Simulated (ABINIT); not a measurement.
# Quasiparticle gap of GaP (F-43m) in ABINIT, part 3 of 3

Aim: the G0W0 gap of GaP (F-43m) on PBE, step by step.

ABINIT 10.8.3; PBE and many-body steps on it, plane waves. Known limits of the many-body steps: not at the basis limit; no spin-orbit coupling; coarse k mesh.

So far. Step 3 (Bands along the symmetry lines): The gap is 1.592 eV, −0.061 eV from the run before at this level. Step 4 (Empty states on the mesh, 4×4×4 mesh, 40 bands): On this mesh the gap is 1.653 eV.

## Step 5: Screening, 4×4×4 mesh, 36 bands, screening to 87.1 eV

The RPA dielectric matrix is built and inverted for each q.

This step: RPA screening on PBE, plane waves, norm-conserving pseudopotentials.

The input, run.abi:

```
acell 3*1.0 Angstrom
rprim 
  0.000000000000 2.725250000000 2.725250000000
  2.725250000000 0.000000000000 2.725250000000
  2.725250000000 2.725250000000 0.000000000000
ntypat 2
znucl 31 15
natom 2
typat 1 2
xred 
  0.000000000000 0.000000000000 0.000000000000
  0.250000000000 0.250000000000 0.250000000000
pp_dirpath "pseudos"
pseudos "Ga.upf, P.upf"
ecut 45
ngkpt 4 4 4
nshiftk 1
shiftk 0 0 0
kptopt 1
chksymbreak 0
istwfk *1
occopt 1
irdwfk 1
optdriver 3
nband 36
ecuteps 3.2
inclvkb 2
awtr 1
symchi 1
indata_prefix "in"
outdata_prefix "out"
tmpdata_prefix "tmp"
```

Started as:

```sh
OMP_NUM_THREADS=1 mpirun -n 4 abinit run.abi > log
```

Numbers of over 12 decimals in the logs are rounded to 6 here.

Output:

```text
.Version 10.8.3 of ABINIT. v10.8.2 released Aug 2026.

 Symmetries : space group F-4 3 m (#216); Bravais cF (face-center cubic)
[... echo of the input left out ...]
== DATASET  1 ==================================================================
-   mpi_nproc: 4, omp_nthreads: 1 (-1 if OMP is not activated)

--- !DatasetInfo
iteration_state: {dtset: 1, }
dimensions: {natom: 2, nkpt: 8, mband: 36, nsppol: 1, nspinor: 1, nspden: 1, mpw: 3972, }
cutoff_energies: {ecut:  45.0, pawecutdg:  -1.0, }
electrons: {nelect:   2.60000000E+01, charge:   0.00000000E+00, occopt:   1.00000000E+00, tsmear:   1.00000000E-02, }

 SCREENING: Calculation of the susceptibility and dielectric matrices

 Based on a program developped by R.W. Godby, V. Olevano, G. Onida, and L. Reining.
 Incorporated in ABINIT by V. Olevano, G.-M. Rignanese, and M. Torrent.
.Using double precision arithmetic ; gwpc =  8

[... cell and pseudopotentials left out ...]
--------------------------------------------------------------------------------

 ==== K-mesh for the wavefunctions ====
 Number of points in the irreducible wedge :     8
[... list of points left out ...]
 Together with 24 symmetry operations and time-reversal symmetry
 yields    64 points in the full Brillouin Zone.

 ==== Q-mesh for the screening function ====
 Number of points in the irreducible wedge :     8
[... list of points left out ...]
 Together with 24 symmetry operations and time-reversal symmetry
 yields    64 points in the full Brillouin Zone.

 setmesh: FFT mesh size selected  =    27x   27x   27
          total number of points  =        19683

 vcoul_init : cutoff-mode = AUXILIARY_FUNCTION
 q-points for optical limit:   1
     1)      0.000010    0.000020    0.000030

- screening: taking advantage of time-reversal symmetry
- Maximum band index for partially occupied states nbvw = 13
- Remaining bands to be divided among processors   nbcw = 23
- Number of bands treated by each node ~5

 Number of electrons calculated from density =   26.0000; Expected =   26.0000
 average of density, n =  0.095176
 r_s =    1.3587
 omega_plasma =   29.7591 [eV]

 calculating chi0 at frequencies [eV] :
  1    0.000000E+00    0.000000E+00
  2    0.000000E+00    2.975908E+01

--------------------------------------------------------------------------------
  q-point number  1        q = ( 0.000000, 0.000000, 0.000000) [r.l.u.]
--------------------------------------------------------------------------------
[... chi0 elements left out ...]
 For q-point:  0.000010 0.000020 0.000030
  dielectric constant =  18.0353
  dielectric constant without local fields =  19.6826

  Average fulfillment of the sum rule on Im[epsilon] for q-point    1 :     22.91  [%]
[... wings left out ...]
  q-point number  2        q = ( 0.250000, 0.000000, 0.000000) [r.l.u.]
--------------------------------------------------------------------------------
[... chi0 elements left out ...]
  Average fulfillment of the sum rule on Im[epsilon] for q-point    2 :     31.59  [%]

 [... 6 further q-points ...]
```

Run time: 6.2 s. Hardware: 4 MPI ranks of Arm Neoverse V2, shared host; peak memory 0.53 GiB.

This step gave:

| Item | Value |
| --- | --- |
| ε∞ with local fields, on this mesh, along the program's q direction | 18.04 |
| the same without local fields | 19.68 |
| plasma frequency | 29.76 eV |
| plane waves in the screening matrix | 65 |

Local fields lower ε∞ by 8 %. On a Γ-centred mesh this coarse the value itself is usually too large, while a short band sum pulls it down.

## Step 6: Self-energy, 4×4×4 mesh, 36 bands, screening to 87.1 eV

The self-energy is evaluated for the states that the input lists, and the levels follow from it, in one-shot runs by the linearised quasiparticle equation.

This step: G0W0 on PBE, plane waves, norm-conserving pseudopotentials.

Changes to run.abi since step 5:

```diff
@@ -23,8 +23,17 @@
 irdwfk 1
-optdriver 3
+optdriver 4
 nband 36
+gwcalctyp 0
+ecutsigx 45
+symsigma 1
+nkptgw 2
+kptgw 
+  0.0000000000 0.0000000000 0.0000000000
+  0.5000000000 0.5000000000 0.0000000000
+bdgw 
+  11 17
+  12 15
 ecuteps 3.2
-inclvkb 2
-awtr 1
-symchi 1
+irdscr 1
+ppmodel 1
 indata_prefix "in"
```

Output:

```text
.Version 10.8.3 of ABINIT. v10.8.2 released Aug 2026.

 Symmetries : space group F-4 3 m (#216); Bravais cF (face-center cubic)
[... echo of the input left out ...]
== DATASET  1 ==================================================================
-   mpi_nproc: 4, omp_nthreads: 1 (-1 if OMP is not activated)

--- !DatasetInfo
iteration_state: {dtset: 1, }
dimensions: {natom: 2, nkpt: 8, mband: 36, nsppol: 1, nspinor: 1, nspden: 1, mpw: 3972, }
cutoff_energies: {ecut:  45.0, pawecutdg:  -1.0, }
electrons: {nelect:   2.60000000E+01, charge:   0.00000000E+00, occopt:   1.00000000E+00, tsmear:   1.00000000E-02, }

 SIGMA: Calculation of the GW corrections

 Based on a program developped by R.W. Godby, V. Olevano, G. Onida, and L. Reining.
 Incorporated in ABINIT by V. Olevano, G.-M. Rignanese, and M. Torrent.
.Using double precision arithmetic ; gwpc =  8

[... cell and pseudopotentials left out ...]
--------------------------------------------------------------------------------

 ==== K-mesh for the wavefunctions ====
 Number of points in the irreducible wedge :     8
[... list of points left out ...]
 Together with 24 symmetry operations and time-reversal symmetry
 yields    64 points in the full Brillouin Zone.

 ==== Q-mesh for screening function ====
 Number of points in the irreducible wedge :     8
[... list of points left out ...]
 Together with 24 symmetry operations and time-reversal symmetry
 yields    64 points in the full Brillouin Zone.

 vcoul_init : cutoff-mode = AUXILIARY_FUNCTION
 q-points for optical limit:   1
     1)      0.000010    0.000020    0.000030
 setmesh: FFT mesh size selected  =    45x   45x   45
          total number of points  =        91125

 Number of electrons calculated from density =   26.0000; Expected =   26.0000
 average of density, n =  0.095176
 r_s =    1.3587
 omega_plasma =   29.7591 [eV]

 === KS Band Gaps ===
  >>>> For spin  1
   Minimum direct gap =   1.8094 [eV], located at k-point      :   0.0000  0.0000  0.0000
   Fundamental gap    =   1.6525 [eV], Top of valence bands at :   0.0000  0.0000  0.0000
                                       Bottom of conduction at :   0.5000  0.5000  0.0000
 SIGMA fundamental parameters:
 PLASMON POLE MODEL  1
 number of plane-waves for SigmaX                 3839
 number of plane-waves for SigmaC and W             65
 number of plane-waves for wavefunctions          3839
 number of bands                                    36
 number of independent spin polarizations            1
 number of spinorial components                      1
 number of k-points in IBZ                           8
 number of q-points in IBZ                           8
 number of symmetry operations                      24
 number of k-points in BZ                           64
 number of q-points in BZ                           64
 number of frequencies for dSigma/dE                 9
 frequency step for dSigma/dE [eV]                0.25
 number of omega for Sigma on real axis              0
 max omega for Sigma on real axis  [eV]           0.00
 zcut for avoiding poles [eV]                     0.10

 EPSILON^-1 parameters (SCR file):
 dimension of the eps^-1 matrix on file             65
 dimension of the eps^-1 matrix used                65
 number of plane-waves for wavefunctions          3839
 number of bands                                    36
 number of q-points in IBZ                           8
 number of frequencies                               2
 number of real frequencies                          1
 number of imag frequencies                          1

 matrix elements of self-energy operator (all in [eV])

 Perturbative Calculation

--- !SelfEnergy_ee
iteration_state: {dtset: 1, }
kpoint     : [   0.000,    0.000,    0.000, ]
spin       : 1
KS_gap     :    1.809
QP_gap     :    2.737
Delta_QP_KS:    0.928
data: !SigmaeeData |
     Band     E0 <VxcDFT>   SigX SigC(E0)      Z dSigC/dE  Sig(E)    E-E0       E
       11   5.227 -13.290 -15.271   1.864   0.785  -0.274 -13.382  -0.092   5.136
       12   5.227 -13.290 -15.271   1.864   0.785  -0.274 -13.382  -0.092   5.136
       13   5.227 -13.290 -15.271   1.864   0.785  -0.274 -13.382  -0.092   5.136
       14   7.037 -12.704  -8.093  -3.557   0.793  -0.261 -11.868   0.836   7.873
       15   9.112 -11.361  -6.717  -3.659   0.799  -0.252 -10.575   0.786   9.898
       16   9.112 -11.361  -6.717  -3.659   0.799  -0.252 -10.575   0.786   9.898
       17   9.112 -11.361  -6.717  -3.659   0.799  -0.252 -10.575   0.786   9.898

--- !SelfEnergy_ee
iteration_state: {dtset: 1, }
kpoint     : [   0.500,    0.500,    0.000, ]
spin       : 1
KS_gap     :    4.338
QP_gap     :    4.937
Delta_QP_KS:    0.599
data: !SigmaeeData |
     Band     E0 <VxcDFT>   SigX SigC(E0)      Z dSigC/dE  Sig(E)    E-E0       E
       12   2.542 -11.795 -14.741   2.595   0.774  -0.292 -12.067  -0.272   2.270
       13   2.542 -11.795 -14.741   2.595   0.774  -0.292 -12.067  -0.272   2.270
       14   6.880  -9.776  -5.923  -3.448   0.809  -0.236  -9.449   0.327   7.207
       15   7.048 -10.956  -6.909  -3.411   0.803  -0.245 -10.445   0.511   7.558

== END DATASET(S) ==============================================================
================================================================================

 -outvars: echo values of variables after computation  --------
           etotal      0.0000000000E+00
            nband          36
             nkpt           8
          spgroup         216
 [... the other variables as echoed above ...]

 Calculation completed.
```

Run time: 3.3 s. Hardware: 4 MPI ranks; peak memory 0.46 GiB; 13 s of CPU time.

This step gave:

```yaml
g0w0_gap_on_the_points_computed: 2.071 eV
starting_gap_on_the_mesh: 1.653 eV
k_of_the_valence_top: 0, 0, 0
k_of_the_conduction_bottom: 0.5, 0.5, 0
z_at_the_valence_top: 0.785
z_at_the_conduction_bottom: 0.809
least_direct_g0w0_gap_on_the_computed_points: 2.737 eV
```

The gap on the mesh goes from 1.65 eV to 2.07 eV, a correction of +0.42 eV.

Limits: finite bands, cutoff and mesh; no spin-orbit coupling; coarse k mesh. v1 is the top filled band, c1 the lowest empty one. Levels before and after the correction, in eV, zero at the valence-band top of each column:

|  | conduction bottom | valence top |
| --- | --- | --- |
| Kohn-Sham | 1.65 | 0.00 |
| G0W0 | 2.07 | 0.00 |

|  | level | energy (eV) |
| --- | --- | --- |
| Kohn-Sham | Γ v3-v1 | 0.000 |
| Kohn-Sham | Γ c1 | 1.809 |
| Kohn-Sham | Γ c2-c4 | 3.885 |
| Kohn-Sham | (0.5 0.5 0) v2-v1 | -2.685 |
| Kohn-Sham | (0.5 0.5 0) c1 | 1.653 |
| Kohn-Sham | (0.5 0.5 0) c2 | 1.820 |
| G0W0 | Γ v3-v1 | 0.000 |
| G0W0 | Γ c1 | 2.737 |
| G0W0 | Γ c2-c4 | 4.762 |
| G0W0 | (0.5 0.5 0) v2-v1 | -2.866 |
| G0W0 | (0.5 0.5 0) c1 | 2.071 |
| G0W0 | (0.5 0.5 0) c2 | 2.422 |

## Step 7: Where the time went

Times are wall times on 4 MPI ranks of Arm Neoverse V2, shared host. The host was busy with other work, so they are no guide to cost.

```csv
step,time,share,memory (GiB)
ground state,13 s,27 %,0.33
bands along the symmetry lines,18 s,37 %,0.32
empty states on the mesh,7.9 s,16 %,0.28
screening,6.2 s,13 %,0.53
self-energy,3.3 s,7 %,0.46
```

## Step 8: Outcome

```yaml
pbe_gap: 1.59 eV, indirect
g0w0_gap_on_the_mesh: 2.07 eV
g0w0_gap_over_the_zone_rigid_shift: 2.01 eV
gw_settings: 4×4×4 mesh, 36 bands, screening to 87.1 eV, Godby-Needs plasmon pole
known_limits: not at the basis limit; no spin-orbit coupling; coarse k mesh
```

**Reading.** G0W0 moves the gap on the mesh from 1.65 eV to 2.07 eV (+0.42 eV), with Z of 0.79 and 0.81 at the edges. The mesh misses the band edges by 0.06 eV in all; a rigid shift gives 2.01 eV for the zone. Local fields lower the RPA ε∞ on this mesh from 19.68 to 18.04; a Γ-centred mesh this coarse tends to raise both, most where the direct gap is narrow, while a short band sum lowers them. Only 2 of the mesh's irreducible points were corrected, so a valley elsewhere could overtake. Against experiment, by G0W0@PBE: the gap of 2.01 eV lies −0.24 eV from the measured 2.25 ± 0.04 eV (indirect, 300 K, on Si, 2020). The calculation has static nuclei and no excitons; a measured gap holds zero-point and thermal motion, which mostly lowers it. Bands and cutoff are finite, so the gap is not at the basis limit. The miss can reach some tenths of an eV and take either sign; the mesh is an error of its own. In the G0W0 run levels were corrected at 2 k points alone, so a gap called «on the mesh» is the least over those, and an edge elsewhere would be missed. A denser mesh or path gives a starting gap of 1.59 eV: the GW mesh misses a band edge, so its gaps are not the fundamental one. The 4×4×4 mesh is coarse for this cell, which bears on the long-range parts of exchange and screening. The many-body steps are scalar-relativistic: spin-orbit coupling is not in them.

[Paths, hosts, dates, memory and timing lines, banners, echoed tables and standing remarks are left out of the program output.]

[Logs are printed without paths, hosts, clocks, repeated set-up lines and the standing remarks that a program may print on its own settings, such as how far it seeks lower states.]

[Runs of the session that timed out or met a known fault of the program may be left out.]

[Hosts, paths, dates, database ids (printed as entryN), source tags and the programs' standing remarks are cut or masked in the printed files.]

[G0W0 gaps are taken among the corrected bands and points alone; a level outside them can change the order at an edge.]

[Where the unnamed code stands beside ABINIT at settings called matched, ABINIT's density can come from a denser mesh and the files from another edition; pairs whose starting gaps differed by over 0.03 eV were left out, so agreement reads better than it is.]
